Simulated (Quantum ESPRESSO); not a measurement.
# The (001) face of SnS2 (6-atom slab): surface electronic structure, part 6 of 8

Aim: the bands that angle-resolved photoemission would see on the (001) face of SnS2 (6-atom slab), and the vacuum level.

Quantum ESPRESSO 7.5; DFT, PBE, plane waves, ultrasoft GBRV pseudopotentials, scalar-relativistic (the session's first sound run).

So far. Step 2 (The crystal that the slab is cut from: self-consistent …): The run ends at a pressure of 4.26 GPa, with forces up to 0.25 eV/Å.

## 8. Bands by layer

The bands are solved at chosen points on the fixed potential, and their plane-wave coefficients give each state's share by layer.

Input file bands.in:

```
&control
  calculation = 'bands'
  prefix = 'pes'
  outdir = './tmp'
  pseudo_dir = './pp'
  verbosity = 'high'
/
&system
  ibrav = 0
  nat = 6
  ntyp = 2
  ecutwfc = 40.0
  ecutrho = 200.0
  occupations = 'smearing'
  nbnd = 35
  smearing = 'fd'
  degauss = 0.00147
/
&electrons
  conv_thr = 3.6e-08
  mixing_beta = 0.3
  electron_maxstep = 120
  mixing_mode = 'local-TF'
  diago_full_acc = .true.
/
ATOMIC_SPECIES
S 32.0600 s_pbe_v1.4.uspp.F.UPF
Sn 118.7100 sn_pbe_v1.4.uspp.F.UPF
CELL_PARAMETERS angstrom
 3.638999790 0.000000000 0.000000000
 -1.819499890 3.151464790 0.000000000
 0.000000000 0.000000000 21.801997360
ATOMIC_POSITIONS crystal
S 0.666666670 0.333333330 0.705063290
Sn 0.000000000 0.000000000 0.636264570
S 0.333333330 0.666666670 0.567287400
S 0.666666670 0.333333330 0.432712600
Sn 0.000000000 0.000000000 0.363735430
S 0.333333330 0.666666670 0.294936710
K_POINTS crystal
48
 0.33333333 0.33333333 0.00000000 1
 0.31666667 0.31666667 0.00000000 1
 0.30000000 0.30000000 0.00000000 1
 0.28333333 0.28333333 0.00000000 1
 0.26666667 0.26666667 0.00000000 1
 0.25000000 0.25000000 0.00000000 1
 ! [... 40 more points ...]
 0.36666667 0.26666667 0.00000000 1
 0.35000000 0.30000000 0.00000000 1
```

Command:

```console
$ OMP_NUM_THREADS=1 mpirun -n 4 pw.x -nk 4 -in bands.in > bands.out
```

What it wrote:

```text
[banner, memory and clock lines left out]
Program PWSCF v.7.5 starts

          URL

     Atomic positions and unit cell read from directory:
     ./tmp/pes.save/

     Message from routine setup:
     using ibrav=0 with symmetry is DISCOURAGED, use correct ibrav instead

     G-vector sticks info

     bravais-lattice index     =            0
     lattice parameter (alat)  =       6.8767  a.u.
     unit-cell volume          =    1687.2808 (a.u.)^3
     number of atoms/cell      =            6
     number of atomic types    =            2
     number of electrons       =        52.00
     number of Kohn-Sham states=           35
     kinetic-energy cutoff     =      40.0000  Ry
     charge density cutoff     =     200.0000  Ry
     Exchange-correlation=  SLA  PW   PBX  PBC
                           (   1   4   3   4   0   0   0)

     celldm(1)=   6.876713  celldm(2)=   0.000000  celldm(3)=   0.000000
     celldm(4)=   0.000000  celldm(5)=   0.000000  celldm(6)=   0.000000

     crystal axes: (cart. coord. in units of alat)
               a(1) = (   1.000000   0.000000   0.000000 )
               a(2) = (  -0.500000   0.866025   0.000000 )
               a(3) = (   0.000000   0.000000   5.991206 )

     reciprocal axes: (cart. coord. in units 2 pi/alat)
               b(1) = (  1.000000  0.577351 -0.000000 )
               b(2) = (  0.000000  1.154701  0.000000 )
               b(3) = (  0.000000 -0.000000  0.166911 )

     PseudoPot. # 1 for S  read from file:
     ./pp/s_pbe_v1.4.uspp.F.UPF
     Pseudo is Ultrasoft + core correction, Zval =  6.0
     Generated by new atomic code, or converted to UPF format
     Using radial grid of  907 points,  6 beta functions with:
                l(1) =   0
                l(2) =   0
                l(3) =   1
                l(4) =   1
                l(5) =   2
                l(6) =   2
     Q(r) pseudized with  8 coefficients,  rinner =    1.300   1.300   1.300
                                                       1.300   1.300

     PseudoPot. # 2 for Sn read from file:
     ./pp/sn_pbe_v1.4.uspp.F.UPF
     Pseudo is Ultrasoft + core correction, Zval = 14.0
     Generated by new atomic code, or converted to UPF format
     Using radial grid of  891 points,  6 beta functions with:
                l(1) =   0
                l(2) =   0
                l(3) =   1
                l(4) =   1
                l(5) =   2
                l(6) =   2
     Q(r) pseudized with  8 coefficients,  rinner =    1.350   1.350   1.350
                                                       1.350   1.350

     atomic species   valence    mass     pseudopotential
     S                 6.00    32.06000     S ( 1.00)
     Sn               14.00   118.71000     Sn( 1.00)

     12 Sym. Ops., with inversion, found

                                    s                        frac. trans.

      isym =  1     identity

 cryst.   s( 1) = (     1          0          0      )
                  (     0          1          0      )
                  (     0          0          1      )

 cart.    s( 1) = (  1.0000000 -0.0000000  0.0000000 )
                  (  0.0000000  1.0000000  0.0000000 )
                  (  0.0000000  0.0000000  1.0000000 )

      isym =  2     180 deg rotation - cart. axis [1,0,0]

 cryst.   s( 2) = (     1          0          0      )
                  (    -1         -1          0      )
                  (     0          0         -1      )

 cart.    s( 2) = (  1.0000000 -0.0000000  0.0000000 )
                  (  0.0000000 -1.0000000  0.0000000 )
                  (  0.0000000  0.0000000 -1.0000000 )

      isym =  3     120 deg rotation - cryst. axis [0,0,1]

 cryst.   s( 3) = (     0          1          0      )
                  (    -1         -1          0      )
                  (     0          0          1      )

 cart.    s( 3) = ( -0.5000000 -0.8660258  0.0000000 )
                  (  0.8660250 -0.5000000  0.0000000 )
                  (  0.0000000  0.0000000  1.0000000 )

      isym =  4     120 deg rotation - cryst. axis [0,0,-1]

 cryst.   s( 4) = (    -1         -1          0      )
                  (     1          0          0      )
                  (     0          0          1      )

 cart.    s( 4) = ( -0.5000000  0.8660258  0.0000000 )
                  ( -0.8660250 -0.5000000  0.0000000 )
                  (  0.0000000  0.0000000  1.0000000 )

      isym =  5     180 deg rotation - cryst. axis [0,1,0]

 cryst.   s( 5) = (    -1         -1          0      )
[...]
cart.    s( 5) = ( -0.5000000 -0.8660258  0.0000000 )
[...]
isym =  6     180 deg rotation - cryst. axis [1,1,0]

 cryst.   s( 6) = (     0          1          0      )
[...]
cart.    s( 6) = ( -0.5000000  0.8660258  0.0000000 )
[...]
isym =  7     inversion

 cryst.   s( 7) = (    -1          0          0      )
[...]
cart.    s( 7) = ( -1.0000000  0.0000000  0.0000000 )
[...]
isym =  8     inv. 180 deg rotation - cart. axis [1,0,0]

 cryst.   s( 8) = (    -1          0          0      )
[...]
cart.    s( 8) = ( -1.0000000  0.0000000  0.0000000 )
[...]
isym =  9     inv. 120 deg rotation - cryst. axis [0,0,1]

 cryst.   s( 9) = (     0         -1          0      )
[...]
cart.    s( 9) = (  0.5000000  0.8660258  0.0000000 )
[...]
isym = 10     inv. 120 deg rotation - cryst. axis [0,0,-1]

 cryst.   s(10) = (     1          1          0      )
[...]
cart.    s(10) = (  0.5000000 -0.8660258  0.0000000 )
[...]
isym = 11     inv. 180 deg rotation - cryst. axis [0,1,0]

 cryst.   s(11) = (     1          1          0      )
                  (     0         -1          0      )
                  (     0          0          1      )

 cart.    s(11) = (  0.5000000  0.8660258  0.0000000 )
                  (  0.8660250 -0.5000000  0.0000000 )
                  (  0.0000000  0.0000000  1.0000000 )

      isym = 12     inv. 180 deg rotation - cryst. axis [1,1,0]

 cryst.   s(12) = (     0         -1          0      )
                  (    -1          0          0      )
                  (     0          0          1      )

 cart.    s(12) = (  0.5000000 -0.8660258  0.0000000 )
                  ( -0.8660250 -0.5000000  0.0000000 )
                  (  0.0000000  0.0000000  1.0000000 )

   Cartesian axes

     site n.     atom                  positions (alat units)
         1        S      tau(   1) = (   0.5000000   0.2886750   4.2241794  )
[...]
k(    7) = (   0.2333333   0.4041454   0.0000000), wk =   0.0416667
        k(    8) = (   0.2166667   0.3752779   0.0000000), wk =   0.0416667
        k(    9) = (   0.2000000   0.3464103   0.0000000), wk =   0.0416667
        k(   10) = (   0.1833333   0.3175428   0.0000000), wk =   0.0416667
        k(   11) = (   0.1666667   0.2886753   0.0000000), wk =   0.0416667
        k(   12) = (   0.1500000   0.2598077   0.0000000), wk =   0.0416667
        k(   13) = (   0.1333333   0.2309402   0.0000000), wk =   0.0416667
        k(   14) = (   0.1166667   0.2020727   0.0000000), wk =   0.0416667
        k(   15) = (   0.1000000   0.1732052   0.0000000), wk =   0.0416667
        k(   16) = (   0.0833333   0.1443376   0.0000000), wk =   0.0416667
[...]
cryst. coord.
[...]
k(   41) = (   0.4666667   0.0666667   0.0000000), wk =   0.0416667
        k(   42) = (   0.4500000   0.1000000   0.0000000), wk =   0.0416667
        k(   43) = (   0.4333333   0.1333333   0.0000000), wk =   0.0416667
        k(   44) = (   0.4166667   0.1666667   0.0000000), wk =   0.0416667
        k(   45) = (   0.4000000   0.2000000   0.0000000), wk =   0.0416667
        k(   46) = (   0.3833333   0.2333333   0.0000000), wk =   0.0416667
        k(   47) = (   0.3666667   0.2666667   0.0000000), wk =   0.0416667
        k(   48) = (   0.3500000   0.3000000   0.0000000), wk =   0.0416667

     Dense  grid:    80693 G-vectors     FFT dimensions: (  32,  32, 192)

     Smooth grid:    57555 G-vectors     FFT dimensions: (  27,  27, 180)

     Dynamical RAM for                 wfc:       3.85 MB

     Dynamical RAM for     wfc (w. buffer):       3.85 MB

     Dynamical RAM for           str. fact:       2.46 MB

     Dynamical RAM for           local pot:       0.00 MB

     Dynamical RAM for          nlocal pot:      11.88 MB

     Dynamical RAM for                qrad:       2.27 MB

     Dynamical RAM for          rho,v,vnew:       8.19 MB

     Dynamical RAM for           G-vectors:       5.06 MB

     Dynamical RAM for          h,s,v(r/c):       0.22 MB

     Dynamical RAM for          <psi|beta>:       0.06 MB

     Dynamical RAM for                 psi:       7.70 MB

     Dynamical RAM for                hpsi:       7.70 MB

     Dynamical RAM for                spsi:       7.70 MB

     Dynamical RAM for      wfcinit/wfcrot:       7.73 MB

     Dynamical RAM for           addusdens:      59.41 MB

     The potential is recalculated from file :
     ./tmp/pes.save/charge-density

     negative rho (up, down):  3.147E-05 0.000E+00
     Starting wfcs are   34 randomized atomic wfcs +    1 random wfcs

     Band Structure Calculation
     Davidson diagonalization with overlap

     Computing kpt #:     1  of    12 on this pool

     Computing kpt #:     2  of    12 on this pool

     Computing kpt #:     3  of    12 on this pool

     Computing kpt #:     4  of    12 on this pool

     Computing kpt #:     5  of    12 on this pool

     Computing kpt #:     6  of    12 on this pool

     Computing kpt #:     7  of    12 on this pool

     Computing kpt #:     8  of    12 on this pool
     c_bands:  1 eigenvalues not converged

     Computing kpt #:     9  of    12 on this pool

     Computing kpt #:    10  of    12 on this pool

     Computing kpt #:    11  of    12 on this pool

     Computing kpt #:    12  of    12 on this pool

     ethr =  6.92E-11,  avg # of iterations = 67.8

     End of band structure calculation

          k = 0.3333 0.5774 0.0000 (  7221 PWs)   bands (ev):

   -20.4145 -20.4145 -20.4142 -20.4142 -20.3318 -20.3318 -20.3318 -20.3318
   -20.3007 -20.3006 -10.7226 -10.7226 -10.7036 -10.7036  -6.4997  -6.4603
    -3.3318  -3.3318  -3.0694  -3.0694  -2.8923  -2.7058  -0.6012  -0.6012
    -0.0742  -0.0742   2.7133   3.2234   6.0609   6.0609   6.8250   6.8250
     7.7331   8.0980   8.7504

          k = 0.3167 0.5485 0.0000 (  7201 PWs)   bands (ev):

   -20.4213 -20.4212 -20.4073 -20.4072 -20.3361 -20.3360 -20.3280 -20.3280
   -20.3004 -20.3003 -10.8018 -10.7803 -10.6531 -10.6517  -6.4855  -6.4486
    -3.3858  -3.3104  -3.1320  -3.0506  -2.8179  -2.6227  -0.6915  -0.5114
    -0.1289  -0.0224   2.7208   3.2164   6.0037   6.1178   6.7664   6.8687
     7.7168   8.0550   8.6746

          k = 0.3000 0.5196 0.0000 (  7211 PWs)   bands (ev):

   -20.4274 -20.4273 -20.4008 -20.4007 -20.3400 -20.3399 -20.3257 -20.3256
   -20.2993 -20.2992 -10.9103 -10.8776 -10.6114 -10.5963  -6.4398  -6.4090
    -3.4756  -3.2870  -3.1980  -3.0033  -2.6589  -2.4546  -0.7859  -0.4272
    -0.1768   0.0249   2.7449   3.2028   5.9345   6.1834   6.6993   6.9004
     7.6733   7.9505   8.5358

          k = 0.2833 0.4907 0.0000 (  7227 PWs)   bands (ev):

   -20.4323 -20.4322 -20.3948 -20.3947 -20.3434 -20.3433 -20.3248 -20.3248
   -20.2979 -20.2978 -11.0426 -10.9993 -10.5851 -10.5549  -6.3601  -6.3371
    -3.5431  -3.3477  -3.1255  -2.9384  -2.4685  -2.2592  -0.8730  -0.3954
    -0.1728   0.0621   2.7854   3.1906   5.8690   6.2306   6.6512   6.9130
     7.6060   7.8172   8.3970

          k = 0.2667 0.4619 0.0000 (  7221 PWs)   bands (ev):

[...]
7.5175   7.6758   8.2798

          k = 0.2500 0.4330 0.0000 (  7237 PWs)   bands (ev):

[...]
7.4117   7.5379   8.1919

          k = 0.2333 0.4041 0.0000 (  7219 PWs)   bands (ev):

[...]
7.2928   7.4098   8.1300

          k = 0.2167 0.3753 0.0000 (  7225 PWs)   bands (ev):

[...]
7.1644   7.2983   8.0426

          k = 0.2000 0.3464 0.0000 (  7217 PWs)   bands (ev):

[...]
7.0312   7.2120   7.8894

          k = 0.1833 0.3175 0.0000 (  7211 PWs)   bands (ev):

[...]
6.9032   7.1490   7.7974

          k = 0.1667 0.2887 0.0000 (  7211 PWs)   bands (ev):

[...]
6.7984   7.0862   7.7639

          k = 0.1500 0.2598 0.0000 (  7205 PWs)   bands (ev):

[...]
6.7336   7.0029   7.7125

          k = 0.1333 0.2309 0.0000 (  7173 PWs)   bands (ev):

[...]
6.7002   6.8920   7.5307

          k = 0.1167 0.2021 0.0000 (  7155 PWs)   bands (ev):

[...]
6.6588   6.7556   7.3304

          k = 0.1000 0.1732 0.0000 (  7143 PWs)   bands (ev):

[...]
6.5672   6.6008   7.1440

          k = 0.0833 0.1443 0.0000 (  7137 PWs)   bands (ev):

[...]
6.4148   6.4400   6.9921

[...]
k = 0.4667 0.3464 0.0000 (  7214 PWs)   bands (ev):

[...]
6.8010   6.8367   7.0850

          k = 0.4500 0.3753 0.0000 (  7237 PWs)   bands (ev):

[...]
6.7564   6.9147   7.1175

          k = 0.4333 0.4041 0.0000 (  7229 PWs)   bands (ev):

[...]
6.7043   7.0406   7.2498

          k = 0.4167 0.4330 0.0000 (  7213 PWs)   bands (ev):

[...]
6.9391   7.2263   7.3679

          k = 0.4000 0.4619 0.0000 (  7233 PWs)   bands (ev):

[...]
7.2274   7.4929   7.5065

          k = 0.3833 0.4907 0.0000 (  7227 PWs)   bands (ev):

[...]
7.4686   7.6956   7.8591

          k = 0.3667 0.5196 0.0000 (  7219 PWs)   bands (ev):

   -20.4296 -20.4295 -20.3989 -20.3988 -20.3421 -20.3421 -20.3226 -20.3226
   -20.2998 -20.2997 -10.8678 -10.8391 -10.6341 -10.6249  -6.4584  -6.4307
    -3.5072  -3.2714  -3.2326  -2.9990  -2.6278  -2.4516  -0.7229  -0.4679
    -0.1627   0.0067   2.7290   3.1673   6.0399   6.0885   6.7220   6.8460
     7.6292   7.8982   8.2708

          k = 0.3500 0.5485 0.0000 (  7207 PWs)   bands (ev):

   -20.4219 -20.4218 -20.4068 -20.4067 -20.3367 -20.3367 -20.3272 -20.3272
   -20.3004 -20.3003 -10.7918 -10.7715 -10.6599 -10.6599  -6.4879  -6.4514
    -3.3887  -3.3105  -3.1367  -3.0534  -2.8108  -2.6205  -0.6765  -0.5243
    -0.1237  -0.0275   2.7188   3.2118   6.0309   6.0917   6.7749   6.8567
     7.7111   8.0468   8.6203

     XML data file, pseudopotentials, collected wavefunctions

                                        0.00s GPU  (     962 calls)
```

Wall time 43 s (4 MPI ranks of Intel Xeon 6975P-C (Granite Rapids), shared host).

A(k,E), total over k along the path and E. Zero: valence-band maximum.

Ten even steps from '0' (0.0 eV⁻¹) to '9' (8.1 eV⁻¹), each cell a mean:
```
123223333432222465222333345411
322223455446665311100000032233
000000001310001332233333300000
000000000023332000000000000000
000000000000000000000000000000
211123333331213332000000000012
222110000001110001321000013322
000000000000000000012333320000
000000000000000000000000000000
000000000000000000000000000000
011222223578986545544322211110
444323465368788621223444565444
212223422651113476200000000122
000132016200000222455544310000
002201351000000021012223453310
443344400000000001200000003344
664332000000000000132100000356
000000000000000000001233332100
000000001222222221000000000000
000001321111111112320000000000
000131000000000000013200000000
333200000000000000000133333333
```
Columns: k along the path (Å⁻¹) from 0 to 2.72; rows upwards: E (eV) from -7.08 to 6.19.

A(k,E), top over k along the path and E. Zero: valence-band maximum.

Ten even steps from '0' (0.01 eV⁻¹) to '9' (2.34 eV⁻¹), each cell a mean:
```
134334434542223586323444446521
322334576558786411100000033233
000000001320001443233433300000
000000000024332000000000000000
000000000000000000000000000000
221223344332223442000000000012
222210000001220001321000013322
000000000000000000013433420000
000000000000000000000000000000
000000000000000000000000000000
011222223578986544444322211110
544322466468788621233445565445
212224422762114586300000000122
000132017200000222565554320000
013201361000000022012223454310
543444400000000001300000003345
765432000000000000133100001367
000000000000000000001343332100
000000012223232221000000000000
000002431111111112420000000000
000242000000000000024300000000
445200000000000000000144444444
```
Columns: k along the path (Å⁻¹) from 0 to 2.72; rows upwards: E (eV) from -7.08 to 6.19.

A(k,E), middle over k along the path and E. Zero: valence-band maximum.

Ten even steps from '_' (0.01 eV⁻¹) to '@' (3.45 eV⁻¹), each cell a mean:
```
__..::....::::::::::..______..::==--....::::::--------::..__
::........::::----::::----==--::......____________::::..::::
__________________::..______..::::::..::::--::--::__________
____________________..--::::::______________________________
____________________________________________________________
........::--::----::::......::--::..____________________....
::........____________......______..::::..__________::::::::
______________________________________..::::::::--::________
____________________________________________________________
____________________________________________________________
__....::::::::::--**##%%@@%%**++++++++====------::........__
====----::--++**++--++##**####**......::----====++**++======
::....::::----::..++++......----##++::________________..::::
______..::::____++::__________::..::========----::..________
____::::__..::==..______________::..__..::::::----==--::____
====::::::----..__________________..::______________::----==
++++==--::::________________________..::::____________::==++
________________________________________..::--::::--::..____
________________....................________________________
__________..::::....................::..____________________
______..::..__________________________..::..________________
::::::..__________________________________..::::::::::::..::
```
Columns: k along the path (Å⁻¹) from 0 to 2.72; rows upwards: E (eV) from -7.08 to 6.19.

Peaks of A(k,E) at the labelled points: for each region the eleven nearest the zero at most, each over 6 % of that point's highest, and the highest may be left out; weight and spread sum the levels within three half widths or 0.3 eV, so near peaks share levels. Peaks of the spectral function, the first 40 of 95 rows:

```csv
point,weight on,E (eV),A (1/eV),weight near the peak,rms spread of levels (eV)
K,total,-6.94,11.03,2,0.02
K,total,-3.8,13.11,4,0.131
K,total,-3.54,13.41,5,0.17
K,total,-3.36,7.873,4,0.15
K,total,-3.16,6.922,2,0.093
K,total,-1.06,12.81,2,0
K,total,-0.54,12.8,2,0
K,total,2.26,6.248,1,0
K,total,2.76,6.438,1,0
K,total,5.6,12.79,2,0
K,top,-6.94,4.161,0.754,0.02
K,top,-3.8,4.038,1.31,0.131
K,top,-3.54,4.613,1.587,0.165
K,top,-3.36,2.26,1.26,0.149
K,top,-3.16,1.997,0.564,0.093
K,top,-1.06,3.933,0.614,0
K,top,-0.54,3.714,0.58,0
K,top,2.26,1.9,0.304,0
K,top,2.76,2.066,0.321,0
K,top,5.6,4.471,0.699,0
K,middle,-6.94,2.708,0.491,0.02
K,middle,-3.8,5.032,1.379,0.13
K,middle,-3.54,4.187,1.826,0.179
K,middle,-3.36,3.352,1.48,0.15
K,middle,-3.16,2.928,0.873,0.093
K,middle,-1.06,4.945,0.771,0
K,middle,-0.54,5.369,0.84,0
K,middle,2.26,2.448,0.392,0
K,middle,2.76,2.306,0.358,0
K,middle,5.6,3.84,0.601,0
Γ,total,-5.4,6.306,1,0
Γ,total,-4.86,6.421,1,0
Γ,total,-1.46,6.263,1,0
Γ,total,-0.5,24.78,5,0.03
Γ,total,-0.14,18.2,4,0.034
Γ,total,-0.1,18,4,0.034
Γ,total,2.24,6.44,1,0
Γ,total,2.86,6.348,1,0
Γ,total,3.88,11.95,2,0.01
Γ,total,5.4,14.53,4,0.063
```

States with weight above 0.08 nearest the zero at K of the zone, within the window kept, -7.0 to 6.2 eV (levels that the program groups as degenerate share a row):

```csv
E (eV),"weight, total","weight, top","weight, middle"
-6.93,1.00,0.38,0.24
-3.80,2.00,0.61,0.77
-3.54,2.00,0.70,0.61
-3.36,1.00,0.28,0.45
-3.17,1.00,0.29,0.43
-1.07,2.00,0.61,0.77
-0.54,2.00,0.58,0.84
2.25,1.00,0.30,0.39
2.76,1.00,0.32,0.36
5.59,2.00,0.70,0.60
```

States with weight above 0.08 nearest the zero at Γ of the zone, within the window kept, -7.0 to 6.2 eV (levels that the program groups as degenerate share a row):

```csv
E (eV),"weight, total","weight, top","weight, middle"
-1.47,1.00,0.31,0.39
-0.54,1.00,0.32,0.36
-0.52,2.00,0.50,0.99
-0.47,2.00,0.64,0.72
-0.15,2.00,0.64,0.72
-0.08,2.00,0.51,0.97
2.23,1.00,0.34,0.32
2.86,1.00,0.34,0.32
3.88,1.00,0.30,0.39
3.90,1.00,0.33,0.33
```

States with weight above 0.08 nearest the zero at M of the zone, within the window kept, -7.0 to 6.2 eV (levels that the program groups as degenerate share a row):

```csv
E (eV),"weight, total","weight, top","weight, middle"
-2.45,1.00,0.29,0.41
-2.28,1.00,0.31,0.39
-2.20,1.00,0.34,0.33
-1.99,1.00,0.34,0.32
-0.80,1.00,0.29,0.41
-0.60,1.00,0.33,0.35
-0.43,1.00,0.28,0.45
-0.25,1.00,0.26,0.48
1.44,1.00,0.33,0.35
1.61,1.00,0.34,0.33
```

(Part 6 of 8 ends here.)

[Logs are printed without paths, hosts, clocks, repeated set-up lines and the standing remarks that a program may print on its own settings, such as how far it seeks lower states.]

[Hosts, paths, dates, database ids (printed as entryN), source tags and the programs' standing remarks are cut or masked in the printed files.]

[Maps of the electrostatic potential energy from the unnamed code leave out the sawtooth potential of an applied field or a dipole correction, so their vacuum need not be flat; work functions include it.]
